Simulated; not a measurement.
# SrAlGeH: hot electrons and the phonons, part 4 of 4

Wanted: frequencies and pressure of SrAlGeH with hot electrons and cold ions. The cell was relaxed beforehand at this level; its volume lies 7.6 % under that of the starting entry.

DFT LDA, scalar-relativistic, plane waves, PAW.

So far, highest frequency (cm⁻¹): step 11 (dispersion with thermal carriers, carrier screening no) 1288; step 12 (with carrier screening) 1287. The relaxed cell has a = 4.190, c = 4.757 Å (conventional setting).

**13. Phonons, smearing width 0.9 eV, width 0.9 eV**

A run of this session that gave no result, listed at the end.

File input.yaml:

```yaml
crystal:
  lattice:
    - [4.1897043297, 0.0, 0.0]
    - [-2.0948521649, 3.6283903839, 0.0]
    - [0.0, 0.0, 4.7566291021]
  atoms:
    - { symbol: Sr, position: [0.3333333333, 0.6666666667, 0.0065525213] }
    - { symbol: Al, position: [0.0, 0.0, 0.4635924765] }
    - { symbol: Ge, position: [0.6666666667, 0.3333333333, 0.5627097488] }
    - { symbol: H, position: [0.0, 0.0, 0.0963432534] }
kpoints:
  mp_grid: { grid: [9, 9, 8] }
hamiltonian:
  xc: lda
scf:
  occupations: { method: fermi_dirac, width: 0.9 }
  n_extra_bands: 10
output:
  eigenvalues: true
phonons:
  method: dfpt
```

On the command line:

```
$ dft run input.yaml --threads 4 --pin off --max-ram 8192MiB --backend cpu --events-out ev --progress --plain --runs-dir out
```

Numbers of over 12 decimals in the logs are rounded to 6 here.

What it wrote:

```text
scf.n_extra_bands = 10 over 14 filled bands (N_el = 28.0): the run solves 24 bands
Engine: dft, aarch64-unknown-linux-gnu
Pseudopotentials: kind: paw
Pseudopotential: Sr, paw, valence charge 10, recommended cutoff 420 eV (normal), Sr.paw
Pseudopotential: Al, paw, valence charge 3, recommended cutoff 420 eV (normal), Al.paw
Pseudopotential: Ge, paw, valence charge 14, recommended cutoff 420 eV (normal), Ge.paw
Pseudopotential: H, paw, valence charge 1, recommended cutoff 420 eV (normal), H.paw
Functional definition: SPW92
  exchange = slater_x
  correlation = pw_c
Crystal: 4 atoms, lattice volume = 72.310 Å³
Basis set: ecut = 420 eV, 1401 PW (Γ), exchange–correlation on 60×60×64 points (8 copies of the dense FFT grid, shifted against one another)
Bands: 24, of which v1, the nominal top of the filled ones, is band 14 counted from 1 (13 counted from 0)
Symmetry: 6 space group operations
k-points: 185 of 648 (irreducible under 2 space group operations, time reversal used)
Non-local potential: Sr, projectors of the file, l = 0: 3, l = 1: 2, l = 2: 2
Non-local potential: Al, projectors of the file, l = 0: 2, l = 1: 2, l = 2: 1
Non-local potential: Ge, projectors of the file, l = 0: 2, l = 1: 2, l = 2: 3, l = 3: 1
Non-local potential: H, projectors of the file, l = 0: 2, l = 1: 1
PAW form: soft (Blöchl's): semilocal exchange-correlation on the pseudo side does not see the compensation charge
PAW frozen core: Sr, regenerated for the run's functional, and the local potential with it (the file was generated under x = pbe(κ = 0.804, μ = 0.219515), c = pbe(β = 0.066725))
PAW frozen core: Al, regenerated for the run's functional, and the local potential with it (the file was generated under x = pbe(κ = 0.804, μ = 0.219515), c = pbe(β = 0.066725))
PAW frozen core: Ge, regenerated for the run's functional, and the local potential with it (the file was generated under x = pbe(κ = 0.804, μ = 0.219515), c = pbe(β = 0.066725))
PAW one-centre angular grid: Sr, 110 points (default); XC on 64 Gauss nodes
PAW one-centre angular grid: Al, 110 points (default); XC on 64 Gauss nodes
PAW one-centre angular grid: Ge, 590 points (default); XC on 64 Gauss nodes
PAW one-centre angular grid: H, 110 points (default); XC on 64 Gauss nodes
Initial density: superposition of atomic densities (neutral atoms: chi_scale 0, normalization atom), corrected by the library's trained network
Initial wavefunctions: pseudopotential atomic-orbital guess
Functional: x = slater, c = lda
SCF iter   1: F=—  HF=-8192.088118 eV  |F-HF|=—  |Δ(HF+E_count)|=         —  Δρ=1.11e-2  dr2=1.15e-1  ethr=1.77e-3  ⟨swp⟩=6.6  Hψ=23871  notcnv=0
preconditioner: auto → Kerker (q_TF=auto, 2.329 Å⁻¹)  [metal: Δε(μ)=0.458 eV  Ē_g=14.326 eV  σ=0.900 eV  W_gap=0.13  n_scr=20 (ndim 8)  ℏωp=17.5 eV  f_vac=0.000  D(μ)=1.15/eV (n_scr^D=2)]
[...]
SCF iter   6: F=—  HF=-8192.049120 eV  |F-HF|=—  |Δ(HF+E_count)|=   1.96e-5  Δρ=7.57e-5  dr2=1.13e-5  ethr=2.76e-7  ⟨swp⟩=2.0  Hψ=7847  notcnv=0
SCF iter   7: F=—  HF=-8192.049111 eV  |F-HF|=—  |Δ(HF+E_count)|=   8.75e-6  Δρ=1.77e-5  dr2=4.88e-7  ethr=4.03e-8  ⟨swp⟩=2.6  Hψ=7023  notcnv=0
SCF iter   8: F=—  HF=-8192.049112 eV  |F-HF|=—  |Δ(HF+E_count)|=   4.86e-7  Δρ=3.69e-6  dr2=1.97e-8  ethr=1.74e-9  ⟨swp⟩=2.6  Hψ=7157  notcnv=0
SCF iter   9: F=—  HF=-8192.049112 eV  |F-HF|=—  |Δ(HF+E_count)|=   1.45e-9  Δρ=9.97e-7  dr2=1.59e-9  ethr=7.04e-11  ⟨swp⟩=2.3  Hψ=7631  notcnv=0
SCF iter  10: F=—  HF=-8192.049112 eV  |F-HF|=—  |Δ(HF+E_count)|=  4.09e-10  Δρ=1.72e-7  dr2=4.47e-11  ethr=5.67e-12  ⟨swp⟩=2.4  Hψ=6886  notcnv=0
SCF iter  11: F=-8192.049112 eV  HF=-8192.049112 eV  |F-HF|=0.00e0  |Δ(HF+E_count)|=  1.64e-11  Δρ=3.99e-8  dr2=1.64e-12  ethr=1.00e-12  ⟨swp⟩=6.5  Hψ=20988  notcnv=0
WARN: the bands leave out some 8.514e-5 electrons a cell, over the threshold 1e-5 (by scf.eigensolver.empty_state_threshold): the first level above them, at 16.3802 eV, would hold 2.838e-4 of 2 at k-index 0, k = (0.0000, 0.0000, 0.0000) — raise scf.n_extra_bands (try 34 bands in all)
SCF 1 converged in 11 iterations: F = -8192.049112 eV  dr2 = 1.64e-12
[...]
Step failed. What follows is not a result of the run: it is the report of the last solve that finished, which converged after 11 SCF iterations.
Free energy (F): -8192.049112 eV
Harris-Foulkes:  -8192.049112 eV  (|F-HF|=0.00e0)
Internal energy: -8188.797269 eV  (E = F + TS)
E sigma→0 (E₀):  -8190.423191 eV
Entropy (-TS):   -3.251842 eV (-812.961 meV/atom)
Fermi energy:    8.406174 eV
--- Per-component energies (eV) ---
  E_band       = -222.683107
  E_kinetic    = 398.661806
  E_local      = -3236.779331  (includes V_loc(G=0)·N_el)
  E_nonlocal   = 639.378187
  E_hartree    = 1305.199980
  E_xc         = -296.668514
  E_vxc        = -269.969798  (∫ρ·V_xc dr)
  E_paw        = -4981.859366  (= ΣΔE_a)
  E_vpaw       = -364.373135  (= ΣTr[D̂ρ^β])
  E_aug_tail   = -0.000823  (compensation charges beyond the density's cutoff)
  E_ewald      = -2018.987387
  E_core_change = 2.258178  (= ΣΔE_core)
  E_smearing   = -3.251842  (= −TS)
  E_closure    = -0.000000  (closes the sum)
  Σ components = -8192.049112   (vs F -8192.049112, Δ=0.00e0)
--- Band table (eV; the first three rows and the last of 185) ---
  k-point 0: bands = [... 10 lower, 3.4982, 6.6176, 7.2525, 7.2525, 9.3989, 11.2722, 11.2722, 12.7019, ... 6 higher]
  k-point 1: bands = [... 10 lower, 3.2340, 6.8402, 7.3076, 7.3076, 9.5060, 10.9017, 10.9017, 12.4297, ... 6 higher]
  k-point 2: bands = [... 10 lower, 2.6636, 7.3283, 7.4542, 7.4542, 9.7439, 10.3832, 10.3832, 11.7076, ... 6 higher]
  k-point 184: bands = [... 10 lower, 2.4855, 4.0584, 5.5911, 6.6113, 10.9255, 11.5346, 12.2610, 12.3894, ... 6 higher]
End of that report.
Error: the smearing window of the DFPT response is not contained in the computed bands: every one of the 24 bands at (channel 0, k = (0, 0, 0); k in fractional coordinates), the highest at 15.6868 eV, sits below the window's edge ε_F + 10σ = 17.4062 eV — raise `scf.n_extra_bands` so the smearing tail is resolved (the edge, from the smearing's own ε_F + 10σ on, is sized on the computed levels, and can lie further out once there are more). An automatic count can also stay short for want of memory
```

It took 8.8 s on 4 threads of Arm Neoverse V2, shared host; peak memory 0.61 GiB.

The run ended with an error after its SCF cycle had converged; no result of it is taken.

**14. Outcome**

| Item | Value |
| --- | --- |
| Fermi-Dirac width x as an electron temperature (eV), first and last | 0.05 and 0.9 |
| electron temperature (K), first and last | 580 and 10444 |
| pressure change (GPa), first and last | -0.003 and 3.333 |
| gap between the band sets (eV), first and last | 0.5188 and 0.6343 |
| Fermi level - valence top (eV), first and last | 0.1983 and 0.3085 |
| largest force component (eV/Å), first and last | 0.0013 and 0.1591 |

What this shows: At the last point the carriers raise the mean pressure on the clamped cell by 3.3 GPa. Frequencies are ranked by size, not followed by pattern, so where modes cross a single mode can soften far more than these figures show. Members whose phonon run failed have blanks; those runs are listed at the end. In the members of the series only the zone centre was solved for the phonons. The ions stay cold while the electrons are hot. Spin–orbit coupling is left out, which can shift and split bands of the heavier elements.

[Launcher and loader lines and one remark on files are left out of these logs.]

[Logs are printed without paths, hosts, clocks, repeated set-up lines and the standing remarks that a program may print on its own settings, such as how far it seeks lower states.]

[Hosts, paths, dates, database ids (printed as entryN), source tags and the programs' standing remarks are cut or masked in the printed files.]
